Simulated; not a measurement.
# Electrostatic energy and pressure of the pseudo-ion lattice in silicon from the ion-sphere model

## What is wanted

A plane-wave calculation of silicon lists an Ewald energy among the parts of its total energy. A hand estimate of this term helps to catch a wrong cell volume or a wrong valence charge, and shows how strongly the term pulls the crystal together. The memo estimates the energy per atom and the pressure for the diamond structure.

In a neutral crystal the divergent G = 0 parts of the ion-ion, ion-electron and electron-electron Coulomb energies cancel, and the code drops them. What remains of the ion-ion energy is that of point charges Ze in a uniform background of opposite charge. The finite, short-range G = 0 remainder of the pseudopotential is counted elsewhere and isn't part of this term.

## The model

Each atom's Wigner-Seitz cell is replaced by a sphere of the same volume, with the ion at its centre and the background charge −Ze spread evenly through it. The sphere is neutral and spherically symmetric, so it has no field outside, and separate spheres don't interact. This replacement is the only approximation.

Two energies remain within a sphere of radius r_s. The mean of 1/r over its volume is 3/(2r_s), which gives the attraction between ion and background:

E₁ = −(3/2) Z²e²/(4πε₀r_s)

Building up the background shell by shell gives its self-energy:

E₂ = +(3/5) Z²e²/(4πε₀r_s)

The sum is

E = −(9/10) Z²e²/(4πε₀r_s)

Since r_s grows as V_a^(1/3), E varies as V_a^(−1/3), and the pressure is

P = −dE/dV_a = E/(3V_a)

## Inputs

| quantity | symbol | value | unit | origin |
| --- | --- | --- | --- | --- |
| volume an atom | V_a | 20.456 | Å³ | computed [1] |
| valence charge of the Si pseudo-ion | Z | 4 | e | property of the data set used in the run |

[1] Computed: unnamed code, plane-wave PAW DFT, PBE; relaxation of a reference phase for chemical potentials.

Constants: e^2/4πε_0 = 14.4 eV Å; 160.22 GPa per eV/Å³.

The volume was computed with the PBE functional, in a relaxation whose starting structure came from the Crystallography Open Database.

The runs behind the computed values (settings):

| task | program | k mesh | cutoff | occupations | volume an atom (Å³) |
| --- | --- | --- | --- | --- | --- |
| relaxation | unnamed code | 9×9×9 | 420 eV | fermi-dirac 0.01 eV | 20.456 |

## Working

The radius follows from the volume per atom:

r_s = (3V_a/4π)^(1/3) = (3 × 20.456 Å³/(4π))^(1/3) = 1.6966 Å

The attraction of the ion to its background is

E₁ = −1.5 × 4² × 14.4 eV Å / 1.6966 Å = −203.70 eV

and the self-energy of the background is

E₂ = 0.6 × 4² × 14.4 eV Å / 1.6966 Å = 81.481 eV

Together they give the energy per atom:

E = −203.70 eV + 81.481 eV = −122.22 eV

For the pressure, the energy density is converted from eV/Å³ to GPa:

P = −122.22 eV/(3 × 20.456 Å³) × 160.22 GPa/(eV/Å³) = −319.1 GPa

The negative sign means that this term alone would contract the crystal.

## Check against the lattice sum

| quantity | this estimate | held against | unit | estimate less reference |
| --- | --- | --- | --- | --- |
| electrostatic energy an atom, against the Ewald sum of the run | −122.22 | −113.45 (a) | eV | −8.8 (−7.7 %) |

(a) Full calculation, as in [1].

The reference is the Ewald sum for the same point charges at the same volume. The functional affects both numbers only through that volume, so the comparison tests the replacement of the cell by a sphere and nothing else. The estimate is too negative by 8.8 eV, or 7.7 %.

The direction of the miss is fixed: by the Lieb–Narnhofer bound, no arrangement of equal point charges in a uniform background can have an energy below the ion-sphere value. Its size reflects the open diamond lattice, as the geometry shows. The cubic cell of edge a holds eight atoms, so a = 2V_a^(1/3), and half the neighbour distance is

√3a/8 = (√3/4)V_a^(1/3) ≈ 0.7 r_s

Neighbouring spheres therefore overlap deeply along the bonds and leave gaps elsewhere, and the assumption that they don't interact is poor. In a close-packed lattice the cell is nearer to a sphere and the model does better.

## Answer and its use

The ion-sphere model gives about −122 eV per atom and −319 GPa. For work on silicon the lattice sum of −113.45 eV should be preferred. It too scales as V_a^(−1/3) when the lattice is expanded uniformly, so the same pressure formula applies and gives about −300 GPa.

The estimate is good enough to expose a gross input error. It can't rank crystal structures, because it assigns the same energy to every structure with the same volume per atom. Even an error of half a per cent would be about half an electronvolt per atom, more than the usual differences between competing structures.

Nor is the pressure one that an experiment could measure. At the equilibrium volume it is balanced by the sum of all the other terms. For a perfectly uniform electron density the remaining Coulomb terms with G ≠ 0 would vanish, and the outward push would have to come from the kinetic energy and the short-range part of the pseudopotential, since exchange and correlation also pull inward. In real silicon the electrons gather in the bonds, and the Hartree and ion-electron terms contribute as well.

## What limits the accuracy

The largest error lies in the factor 9/10, not in the data. The Ewald sum for the diamond lattice replaces it by 0.9 × 113.45/122.22, or about 0.84, and that factor then serves for any volume and valence charge.

With the lattice factor in place, the volume is the limiting input. PBE commonly overestimates the volume of such a semiconductor by roughly 2 %. The energy varies as V_a^(−1/3) and would change by less than 1 %; the pressure varies as V_a^(−4/3) and would change by about 3 %. A measured lattice parameter would remove most of this doubt.

The valence charge enters as Z². It is exact for a given pseudopotential, but it is a choice: treating the 2p electrons as valence too would raise Z from 4 to 10 and make the term about six times larger for the same crystal. Ewald energies can therefore be compared between runs only when the valence charges agree.

The run (cell relaxation, PBE, Si, 2 atoms, k-mesh 9×9×9, cutoff 420 eV) took 5.5 s on 4 threads of Arm Neoverse V2, shared host.
